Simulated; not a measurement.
**V_Al-V_O (−2) in a 80-atom cell of Al2O3 (R-3c)**

How does the lattice of Al2O3 (R-3c) respond to V_Al-V_O at charge −2, and which states lie at the filling edge? The model is a cell of 80 host atoms with 1 Al and 1 O taken out.

Program: an electronic-structure code. Level of theory: plane-wave PAW DFT, PBEsol and LDA; relaxation and single points of a defect supercell at fixed charge in a uniform background. Results are calculated unless marked as measured.

## 1. The structure

The cell holds 78 atoms: 31 Al and 47 O. Cell: a = 10.280 Å, b = 10.280 Å, c = 10.280 Å, α = 55.3°, β = 55.3°, γ = 55.3°. It derives from Al2O3 (space group R-3c). Nearest the centre at fractional (0.526, 0.352, 0.449): O17 at 2.13 Å, O46 at 2.19 Å, O25 at 2.24 Å, Al51 at 2.24 Å, O19 at 2.24 Å, Al40 at 2.47 Å, Al52 at 2.69 Å, O15 at 2.75 Å. The cell carries charge −2.

The host's dielectric constants go in as inputs: (3.30, 3.30, 3.26) for the electrons alone, (9.72, 9.72, 11.81) with the ions, computed on the host (DFPT, PBEsol).

The cell's shortest repeat is 9.5 Å.

Spin is on, and the cell's moment is fixed at 1 μB.

## 2. Relaxing the atoms, PBEsol

Each atom starts 0.05 Å or so off its site in a random direction. Forces are taken at one point at (¼, ¼, ¼). The cell holds 2 electrons more than the neutral one, with a uniform background that keeps it neutral on the whole. The electron count is odd, so at least one spin is unpaired; this run locks the moment at 1 μB.

qm2_M1.relax/input.yaml

```yaml
crystal:
  lattice:
    - [4.77386743, 2.75619364, 8.67653806]
    - [-4.77386743, 2.75619364, 8.67653806]
    - [0.0, -5.51238729, 8.67653806]
  atoms:
    - { symbol: Al, position: [0.32396044, 0.32396044, 0.32396044] }
    - { symbol: Al, position: [0.07396044, 0.07396044, 0.07396044] }
    - { symbol: Al, position: [0.17603956, 0.17603956, 0.17603956] }
    - { symbol: O, position: [0.22207012, 0.02792988, 0.375] }
    - { symbol: O, position: [0.47207012, 0.125, 0.27792988] }
    - { symbol: O, position: [0.02792988, 0.375, 0.22207012] }
    - { symbol: O, position: [0.375, 0.22207012, 0.02792988] }
    - { symbol: O, position: [0.125, 0.27792988, 0.47207012] }
    - { symbol: O, position: [0.27792988, 0.47207012, 0.125] }
    - { symbol: Al, position: [0.32396044, 0.32396044, 0.82396044] }
    - { symbol: Al, position: [0.42603956, 0.42603956, 0.92603956] }
    - { symbol: Al, position: [0.07396044, 0.07396044, 0.57396044] }
    - { symbol: Al, position: [0.17603956, 0.17603956, 0.67603956] }
    - { symbol: O, position: [0.22207012, 0.02792988, 0.875] }
    - { symbol: O, position: [0.47207012, 0.125, 0.77792988] }
    - { symbol: O, position: [0.02792988, 0.375, 0.72207012] }
    - { symbol: O, position: [0.375, 0.22207012, 0.52792988] }
    - { symbol: O, position: [0.125, 0.27792988, 0.97207012] }
    - { symbol: O, position: [0.27792988, 0.47207012, 0.625] }
    - { symbol: Al, position: [0.32396044, 0.82396044, 0.32396044] }
    - { symbol: Al, position: [0.42603956, 0.92603956, 0.42603956] }
    - { symbol: Al, position: [0.07396044, 0.57396044, 0.07396044] }
    - { symbol: Al, position: [0.17603956, 0.67603956, 0.17603956] }
    - { symbol: O, position: [0.22207012, 0.52792988, 0.375] }
    - { symbol: O, position: [0.47207012, 0.625, 0.27792988] }
    - { symbol: O, position: [0.02792988, 0.875, 0.22207012] }
    - { symbol: O, position: [0.375, 0.72207012, 0.02792988] }
    - { symbol: O, position: [0.125, 0.77792988, 0.47207012] }
    - { symbol: O, position: [0.27792988, 0.97207012, 0.125] }
    - { symbol: Al, position: [0.32396044, 0.82396044, 0.82396044] }
    - { symbol: Al, position: [0.42603956, 0.92603956, 0.92603956] }
    - { symbol: Al, position: [0.07396044, 0.57396044, 0.57396044] }
    - { symbol: Al, position: [0.17603956, 0.67603956, 0.67603956] }
    - { symbol: O, position: [0.22207012, 0.52792988, 0.875] }
    - { symbol: O, position: [0.47207012, 0.625, 0.77792988] }
    - { symbol: O, position: [0.02792988, 0.875, 0.72207012] }
    - { symbol: O, position: [0.375, 0.72207012, 0.52792988] }
    - { symbol: O, position: [0.125, 0.77792988, 0.97207012] }
    - { symbol: O, position: [0.27792988, 0.97207012, 0.625] }
    - { symbol: Al, position: [0.82396044, 0.32396044, 0.32396044] }
    - { symbol: Al, position: [0.92603956, 0.42603956, 0.42603956] }
    - { symbol: Al, position: [0.57396044, 0.07396044, 0.07396044] }
    - { symbol: Al, position: [0.67603956, 0.17603956, 0.17603956] }
    - { symbol: O, position: [0.72207012, 0.02792988, 0.375] }
    - { symbol: O, position: [0.97207012, 0.125, 0.27792988] }
    - { symbol: O, position: [0.52792988, 0.375, 0.22207012] }
    - { symbol: O, position: [0.875, 0.22207012, 0.02792988] }
    - { symbol: O, position: [0.77792988, 0.47207012, 0.125] }
    - { symbol: Al, position: [0.82396044, 0.32396044, 0.82396044] }
    - { symbol: Al, position: [0.92603956, 0.42603956, 0.92603956] }
    - { symbol: Al, position: [0.57396044, 0.07396044, 0.57396044] }
    - { symbol: Al, position: [0.67603956, 0.17603956, 0.67603956] }
    - { symbol: O, position: [0.72207012, 0.02792988, 0.875] }
    - { symbol: O, position: [0.97207012, 0.125, 0.77792988] }
    - { symbol: O, position: [0.52792988, 0.375, 0.72207012] }
    - { symbol: O, position: [0.875, 0.22207012, 0.52792988] }
    - { symbol: O, position: [0.625, 0.27792988, 0.97207012] }
    - { symbol: O, position: [0.77792988, 0.47207012, 0.625] }
    - { symbol: Al, position: [0.82396044, 0.82396044, 0.32396044] }
    - { symbol: Al, position: [0.92603956, 0.92603956, 0.42603956] }
    - { symbol: Al, position: [0.57396044, 0.57396044, 0.07396044] }
    - { symbol: Al, position: [0.67603956, 0.67603956, 0.17603956] }
    - { symbol: O, position: [0.72207012, 0.52792988, 0.375] }
    - { symbol: O, position: [0.97207012, 0.625, 0.27792988] }
    - { symbol: O, position: [0.52792988, 0.875, 0.22207012] }
    - { symbol: O, position: [0.875, 0.72207012, 0.02792988] }
    - { symbol: O, position: [0.625, 0.77792988, 0.47207012] }
    - { symbol: O, position: [0.77792988, 0.97207012, 0.125] }
    - { symbol: Al, position: [0.82396044, 0.82396044, 0.82396044] }
    - { symbol: Al, position: [0.92603956, 0.92603956, 0.92603956] }
    - { symbol: Al, position: [0.57396044, 0.57396044, 0.57396044] }
    - { symbol: Al, position: [0.67603956, 0.67603956, 0.67603956] }
    - { symbol: O, position: [0.72207012, 0.52792988, 0.875] }
    - { symbol: O, position: [0.97207012, 0.625, 0.77792988] }
    - { symbol: O, position: [0.52792988, 0.875, 0.72207012] }
    - { symbol: O, position: [0.875, 0.72207012, 0.52792988] }
    - { symbol: O, position: [0.625, 0.77792988, 0.97207012] }
    - { symbol: O, position: [0.77792988, 0.97207012, 0.625] }
  host:
    repeats: [2, 2, 2]
    atoms:
      - { symbol: Al, position: [0.64792089, 0.64792089, 0.64792089] }
      - { symbol: Al, position: [0.85207911, 0.85207911, 0.85207911] }
      # ... 8 more atoms of the perfect host
total_charge: -2
basis:
  ecutwfc: 420
  xc_grid: 2
hamiltonian:
  xc: pbesol
kpoints:
  mp_grid: { grid: [1, 1, 1], shift: [0.25, 0.25, 0.25] }
magnetization:
  spin_polarized: true
  initial_magnetization: 1
  spin_locking: { lock_magnetization: hard }
scf:
  occupations: { method: fixed }
  max_iter: 60
output:
  forces: true
  charged_corrections:
    epsilon: [3.3, 3.3, 3.26]
    static_epsilon: [9.72, 9.72, 11.81]
    defect_position: [0.525524, 0.35206, 0.448988]
relax:
  f_tol: 0.02
  max_steps: 80
  random_displacement: { amplitude: 0.05, seed: 648 }
checkpoint:
  write: "../qm2_M1.relax.run"
  compress: false
  write_wavefunctions: true
  write_every: 100000
```

Launch:

```sh
$ dft run input.yaml --threads 4 --pin off --max-ram 6594MiB --backend cpu --events-out ev --progress --plain --runs-dir out
```

Numbers of over 12 decimals in the logs are rounded to 6 here.

Log:

```text
[... repeated set-up lines and file paths are left out, and long positions are rounded to six places ...]
Engine: dft, aarch64-unknown-linux-gnu
Pseudopotentials: kind: paw
Pseudopotential: Al, paw, valence charge 3, recommended cutoff 420 eV (normal), Al.paw
Pseudopotential: O, paw, valence charge 6, recommended cutoff 420 eV (normal), O.paw
Functional definition: PBEsol
  exchange = pbesol_x
  correlation = pbesol_c
Crystal: 78 atoms, lattice volume = 684.980 Å³
Basis set: ecut = 420 eV, 13367 PW (Γ), exchange–correlation on 144×144×144 points (8 copies of the dense FFT grid, shifted against one another)
Bands: 267, of which v1, the nominal top of the filled ones, is band 189 counted from 1 (188 counted from 0)
Symmetry: 1 space group operations
k-points: 1
Non-local potential: Al, projectors of the file, l = 0: 2, l = 1: 2, l = 2: 1
Non-local potential: O, projectors of the file, l = 0: 2, l = 1: 2, l = 2: 1
PAW form: soft (Blöchl's): semilocal exchange-correlation on the pseudo side does not see the compensation charge
PAW frozen core: Al, regenerated for the run's functional, and the local potential with it (the file was generated under x = pbe(κ = 0.804, μ = 0.219515), c = pbe(β = 0.066725))
PAW frozen core: O, regenerated for the run's functional, and the local potential with it (the file was generated under x = pbe(κ = 0.804, μ = 0.219515), c = pbe(β = 0.066725))
PAW one-centre angular grid: Al, 110 points (default); XC on 64 Gauss nodes
PAW one-centre angular grid: O, 110 points (default); XC on 64 Gauss nodes
Initial density: superposition of atomic densities (chi_scale 0.1, normalization cell, long waves kept (reshape's long-wave potential 0.18 eV rms))
Starting moments: Σ|m| = 1 μB on 78 of 78 sites
Initial wavefunctions: pseudopotential atomic-orbital guess
Functional: x = pbesol(κ = 0.804, μ = 0.123457), c = pbesol(β = 0.046)
SCF iter   1: F=—  HF=-42733.909828 eV  |F-HF|=—  |Δ(HF+E_count)|=         —  Δρ=5.29e-2 (↑5.19e-2 ↓5.29e-2)  dr2=7.62e1  dr2_m=1.06e-1  M=1.000 μB ∫|m|=1.013 μB  β_m=0.30  ethr=3.10e-3  ⟨swp⟩=5.0  Hψ=1608  notcnv=0  defer=152
preconditioner: auto → Resta (q_TF=auto, 2.470 Å⁻¹)  ε∞=3.3  [insulator: Δε(μ)=2.939 eV  Ē_g=18.087 eV  n_scr=174 (ndim 8)  ℏωp=27.5 eV  f_vac=0.000  ε∞_Penn≈3.3]
spin=Collinear: Resta preconditioning applied to the charge; magnetization (m = ρ↑ − ρ↓) channel mixes plain (no charge-response kernel on spin).
SCF iter   2: F=—  HF=-42717.316366 eV  |F-HF|=—  |Δ(HF+E_count)|=    1.66e1  Δρ=2.71e-2 (↑2.64e-2 ↓2.71e-2)  dr2=1.96e1  dr2_m=5.67e-2  M=1.000 μB ∫|m|=1.014 μB  β_m=0.43  ethr=3.10e-3  ⟨swp⟩=2.0  Hψ=892  notcnv=0  defer=151
SCF iter   3: F=—  HF=-42712.369839 eV  |F-HF|=—  |Δ(HF+E_count)|=    4.95e0  Δρ=1.21e-2 (↑1.21e-2 ↓1.21e-2)  dr2=2.07e0  dr2_m=1.00e-2  M=1.000 μB ∫|m|=1.027 μB  β_m=0.68  ethr=3.10e-3  ⟨swp⟩=2.0  Hψ=792  notcnv=0  defer=150
SCF iter   4: F=—  HF=-42712.007304 eV  |F-HF|=—  |Δ(HF+E_count)|=   3.63e-1  Δρ=1.02e-3 (↑1.02e-3 ↓9.99e-4)  dr2=1.95e-2  dr2_m=4.31e-5  M=1.000 μB ∫|m|=1.034 μB  β_m=0.75  ethr=5.50e-4  ⟨swp⟩=4.0  Hψ=767  notcnv=0  defer=153
SCF iter   5: F=—  HF=-42712.012387 eV  |F-HF|=—  |Δ(HF+E_count)|=   5.08e-3  Δρ=4.83e-4 (↑4.83e-4 ↓4.75e-4)  dr2=4.62e-3  dr2_m=6.78e-6  M=1.000 μB ∫|m|=1.033 μB  β_m=0.75  ethr=5.17e-6  ⟨swp⟩=3.0  Hψ=805  notcnv=0  defer=153
SCF iter   6: F=—  HF=-42712.013156 eV  |F-HF|=—  |Δ(HF+E_count)|=   7.69e-4  Δρ=2.16e-4 (↑2.16e-4 ↓2.09e-4)  dr2=9.34e-4  dr2_m=1.68e-6  M=1.000 μB ∫|m|=1.033 μB  β_m=0.74  ethr=1.23e-6  ⟨swp⟩=2.0  Hψ=793  notcnv=0  defer=153
SCF iter   7: F=—  HF=-42712.013200 eV  |F-HF|=—  |Δ(HF+E_count)|=   4.41e-5  Δρ=6.51e-5 (↑6.51e-5 ↓6.21e-5)  dr2=9.48e-5  dr2_m=2.26e-7  M=1.000 μB ∫|m|=1.032 μB  β_m=0.80  ethr=2.48e-7  ⟨swp⟩=2.0  Hψ=680  notcnv=0  defer=153
SCF iter   8: F=—  HF=-42712.013225 eV  |F-HF|=—  |Δ(HF+E_count)|=   2.49e-5  Δρ=3.51e-5 (↑3.48e-5 ↓3.51e-5)  dr2=2.60e-5  dr2_m=2.09e-8  M=1.000 μB ∫|m|=1.032 μB  β_m=0.68  ethr=2.65e-9  ⟨swp⟩=5.0  Hψ=1603  notcnv=0
SCF iter   9: F=-42712.013222 eV  HF=-42712.013222 eV  |F-HF|=8.61e-8  |Δ(HF+E_count)|=   3.02e-6  Δρ=4.91e-6 (↑4.91e-6 ↓4.56e-6)  dr2=5.02e-7  dr2_m=5.04e-9  M=1.000 μB ∫|m|=1.032 μB  ethr=2.65e-9  ⟨swp⟩=4.0  Hψ=1253  notcnv=0
SCF 1 converged in 9 iterations: F = -42712.013222 eV  dr2 = 5.02e-7
  greatest PAW one-centre occupation: 0.862 electrons in one spin orbital (limit 2), on the O atom at site 55 (counted from 0), in its partial waves of l = 0
relax step   1: F+E_penalty+E_count = -42712.01322197 eV  Δ(F+E_penalty+E_count) = +0.000e0 eV  max|allowed force component| = 5.335e0 eV/Å  Δτ_max = 0.0000 Å  (9 SCF iters, dr2 threshold 1.00e-5 eV, accepted)
[... the SCF cycles and remarks between the steps are left out from here to the last step ...]
relax step   2: F+E_penalty+E_count = -42715.04240495 eV  Δ(F+E_penalty+E_count) = -3.029e0 eV  max|allowed force component| = 3.516e0 eV/Å  Δτ_max = 0.1380 Å  (6 SCF iters, dr2 threshold 1.00e-4 eV, accepted)
relax step   3: F+E_penalty+E_count = -42716.60152092 eV  Δ(F+E_penalty+E_count) = -1.559e0 eV  max|allowed force component| = 3.741e-1 eV/Å  Δτ_max = 0.1743 Å  (6 SCF iters, dr2 threshold 1.00e-4 eV, accepted)
relax step   4: F+E_penalty+E_count = -42716.68213952 eV  Δ(F+E_penalty+E_count) = -8.062e-2 eV  max|allowed force component| = 1.293e-1 eV/Å  Δτ_max = 0.0471 Å  (6 SCF iters, dr2 threshold 8.75e-6 eV, accepted)
relax step   5: F+E_penalty+E_count = -42716.68951729 eV  Δ(F+E_penalty+E_count) = -7.378e-3 eV  max|allowed force component| = 1.531e-2 eV/Å  Δτ_max = 0.0121 Å  (5 SCF iters, dr2 threshold 1.04e-6 eV, accepted)
iter 1 solved again at ethr=2.26e-10 eV; its pass at ethr=3.10e-3 eV (dr2=8.53e-7 eV) is discarded
SCF iter   1: F=—  HF=-42716.689518 eV  |F-HF|=—  |Δ(HF+E_count)|=         —  Δρ=6.45e-6 (↑6.42e-6 ↓6.45e-6)  dr2=8.51e-7  dr2_m=2.52e-9  M=1.000 μB ∫|m|=1.030 μB  β_m=0.30  ethr=2.26e-10  ⟨swp⟩=1.0  Hψ=1216  notcnv=0  defer=148
SCF iter   2: F=—  HF=-42716.689518 eV  |F-HF|=—  |Δ(HF+E_count)|=   1.22e-7  Δρ=3.22e-6 (↑3.22e-6 ↓3.21e-6)  dr2=2.45e-7  dr2_m=1.48e-9  M=1.000 μB ∫|m|=1.030 μB  β_m=0.43  ethr=2.26e-10  ⟨swp⟩=2.5  Hψ=630  notcnv=0  defer=148
iter 3 did not close the SCF: its close was put off for a magnetic moment that had not settled (scf_convergence_deferred on its scf_iter line)
SCF iter   3: F=-42716.689518 eV  HF=-42716.689518 eV  |F-HF|=7.20e-9  |Δ(HF+E_count)|=   8.29e-9  Δρ=1.41e-6 (↑1.41e-6 ↓1.39e-6)  dr2=6.27e-8  dr2_m=4.01e-10  M=1.000 μB ∫|m|=1.030 μB  β_m=0.71  ethr=2.65e-11  ⟨swp⟩=3.5  Hψ=1203  notcnv=0
SCF iter   4: F=-42716.689518 eV  HF=-42716.689518 eV  |F-HF|=6.11e-10  |Δ(HF+E_count)|=   1.74e-8  Δρ=2.83e-7 (↑2.71e-7 ↓2.83e-7)  dr2=1.98e-9  dr2_m=1.41e-11  M=1.000 μB ∫|m|=1.030 μB  ethr=1.66e-11  ⟨swp⟩=2.0  Hψ=1232  notcnv=0
SCF 6 converged in 4 iterations: F = -42716.689518 eV  dr2 = 1.98e-9
relax step   6: F+E_penalty+E_count = -42716.68951770 eV  Δ(F+E_penalty+E_count) = -4.078e-7 eV  max|allowed force component| = 1.531e-2 eV/Å  Δτ_max = 0.0000 Å  (4 SCF iters, accepted)
NSCF: frozen V_eff on 1 k-points
the band table was solved once a step of the walk had ended and its energy, with any forces and stress, was formed, with the checks that follow a solve (2826 applications of the Hamiltonian). They found nothing against the state; [...]
SCF converged after 4 iterations
Magnetization: 1.0000 μB (189.0000 up, 188.0000 down)
Absolute magnetization: 1.0344 μB (∫|ρ↑−ρ↓|, with the PAW one-centre terms)
Spin contamination: 0.0018 ħ² per cell (⟨S²⟩ above its minimum at these occupations)
Per-site moments (μB) at R_I (Å): [(0.000116893, 0.759683), (0.000317409, 0.763110), (0.000321359, 0.765596), [... 75 left out ...]
Free energy (F): -42716.689518 eV
Harris-Foulkes:  -42716.689518 eV  (|F-HF|=6.11e-10)
Internal energy: -42716.689518 eV  (E = F + TS)
E sigma→0 (E₀):  -42716.689518 eV
Fermi energy:    10.137286 (↑ 10.137286, ↓ 7.977105) eV
--- Per-component energies (eV) ---
  E_band       = 336.628985
  E_kinetic    = 9248.330993
  E_local      = -16272.014905  (includes V_loc(G=0)·N_el)
  E_nonlocal   = 2562.752813
  E_hartree    = 6031.192933
  E_xc         = -4748.325484
  E_vxc        = -5435.741165  (∫ρ·V_xc dr)
  E_paw        = -21291.101098  (= ΣΔE_a)
  E_vpaw       = -1829.205949  (= ΣTr[D̂ρ^β])
  E_aug_tail   = 0.118775  (compensation charges beyond the density's cutoff)
  E_ewald      = -18249.895388
  E_core_change = 2.251842  (= ΣΔE_core)
  E_smearing   = -0.000000  (= −TS)
  E_closure    = 0.000000  (closes the sum)
  E_deformation_potential = -36.144893  (in the stress; not in F)
  Σ components = -42716.689518   (vs F -42716.689518, Δ=0.00e0)
--- Forces (eV/Å), atoms counted from 1 ---
  atom   1  Al     0.00343740    -0.00312588    -0.00884370
  atom   2  Al     0.00266277    -0.00264692     0.00491791
  [... 12 atoms left out ...]
  atom  15  O      0.00677279    -0.00065053    -0.00608674
  [... 1 atom left out ...]
  atom  17  O      0.00510076    -0.00100385     0.00320968
  [... 1 atom left out ...]
  atom  19  O      0.00888296    -0.00029116    -0.00001987
  [... 4 atoms left out ...]
  atom  24  O      0.00961656     0.00008654     0.01509522
  atom  25  O      0.00094452     0.00055095    -0.00292221
  [... 14 atoms left out ...]
  atom  40  Al    -0.00612020    -0.00386445    -0.00478026
  [... 5 atoms left out ...]
  atom  46  O     -0.01531076     0.00596481     0.00043198
  [... 1 atom left out ...]
  atom  48  O     -0.00048221     0.00367820     0.00307723
  [... 2 atoms left out ...]
  atom  51  Al     0.00338816    -0.00329696    -0.00250782
  atom  52  Al     0.00404699     0.00374391    -0.00621913
  [... 26 atoms left out ...]
  max |Σ_I F_I| component: 4.89e-6 eV/Å
--- Charged-cell corrections in eV (Makov–Payne, q = -2.000 e, ε = [9.720, 9.720, 11.810]) ---
  F (periodic)     = -42716.689518  (uncorrected; the corrections below are reported, never added to it)
  E_corr1          = +0.909765  (monopole, q²α_M/2ε̄L, of the cell on which ε is isotropic)
  F Makov-Payne    = -42715.779753  (F + E_corr1; no measured alignment; for a localised charge, not one spread in a band: unchecked)
  no potential alignment in this run, which stands beside a crystal: run the host's input off dft write-host-input, and read the two finished runs by dft place-levels (neither reads a slab, a wire or a sheet, whose cell leaves a vacuum)
--- Band table (eV) ---
  k-point 0 ↑: bands = ["-11.9418", "-11.4182", "-11.0767", "-11.0056", [... 259 left out ...] "20.0539", "20.1431", "20.1995", "20.2424"]
  k-point 0 ↓: bands = ["-11.9343", "-11.4092", "-11.0685", "-10.9988", [... 259 left out ...] "20.0838", "20.1603", "20.2128", "20.2623"]
--- Relaxed structure (6 steps of the walk, 6 accepted, 0 SCFs on fresh bases) ---
  F+E_penalty+E_count = -42716.68951770 eV   max|allowed force component| = 1.531e-2 eV/Å
  atoms:
    - { symbol: Al, position: [0.332755, 0.332215, 0.332586] }
    - { symbol: Al, position: [0.073705, 0.075457, 0.073438] }
    [... 12 atoms left out ...]
    - { symbol: O, position: [0.474512, 0.128850, 0.771080] }
    [... 1 atom left out ...]
    - { symbol: O, position: [0.372247, 0.208004, 0.534286] }
    [... 1 atom left out ...]
    - { symbol: O, position: [0.264557, 0.478549, 0.638003] }
    [... 4 atoms left out ...]
    - { symbol: O, position: [0.207780, 0.533087, 0.370315] }
    - { symbol: O, position: [0.477907, 0.639111, 0.264447] }
    [... 14 atoms left out ...]
    - { symbol: Al, position: [0.826458, 0.326128, 0.322459] }
    [... 5 atoms left out ...]
    - { symbol: O, position: [0.534347, 0.368421, 0.211967] }
    [... 1 atom left out ...]
    - { symbol: O, position: [0.779561, 0.470525, 0.125885] }
    [... 2 atoms left out ...]
    - { symbol: Al, position: [0.563185, 0.076842, 0.574666] }
    - { symbol: Al, position: [0.678505, 0.173231, 0.680405] }
    [... 26 atoms left out ...]
```

Run time: 85 s. Hardware: 4 threads of Arm Neoverse V2, shared host; peak memory 2.2 GiB; 5.5 min of CPU time.

Relaxation path:

| step | energy less that of the first step (eV) | largest force component (eV/Å) |
| --- | --- | --- |
| 1 | 0.0000 | 5.3349 |
| 2 | -3.0292 | 3.5159 |
| 3 | -4.5883 | 0.3741 |
| 4 | -4.6689 | 0.1293 |
| 5 | -4.6763 | 0.0153 |
| 6 | -4.6763 | 0.0153 |

The atoms that moved most (Å, from the sites as typed, ahead of the random displacement, the mean shift of all atoms taken out):

| atom | dx | dy | dz | length |
| --- | --- | --- | --- | --- |
| Al1 | 0.005 | 0.001 | 0.221 | 0.221 |
| Al61 | -0.002 | -0.175 | 0.024 | 0.177 |
| Al32 | 0.148 | 0.085 | 0.028 | 0.173 |
| O24 | -0.090 | 0.003 | -0.122 | 0.152 |
| O25 | -0.037 | 0.131 | 0.054 | 0.147 |
| O19 | -0.092 | -0.089 | 0.051 | 0.137 |
| O17 | 0.057 | -0.079 | -0.093 | 0.135 |
| O46 | 0.065 | 0.057 | -0.091 | 0.126 |

The largest force component ends at 0.0153 eV/Å, within the tolerance of 0.02 eV/Å. The energy fell by 4.68 eV, counted from the randomly displaced start.

The atoms nearest to the centre after the run:

| atom | distance (Å) |
| --- | --- |
| Al51 | 2.234 |
| O17 | 2.247 |
| O46 | 2.296 |
| O25 | 2.365 |
| O19 | 2.375 |
| Al40 | 2.493 |
| O15 | 2.694 |
| Al52 | 2.739 |

(Part 1 of 3 ends here.)

[Logs are printed without paths, hosts, clocks, repeated set-up lines and the standing remarks that a program may print on its own settings, such as how far it seeks lower states.]

[Hosts, paths, dates, database ids (printed as entryN), source tags and the programs' standing remarks are cut or masked in the printed files.]

[A defect's name tells the site on which it was built; relaxed atoms can leave that site.]

[For some hosts the program warned that the k-mesh of the response run may be too coarse for force constants and the static dielectric constant; such warnings are not shown here.]
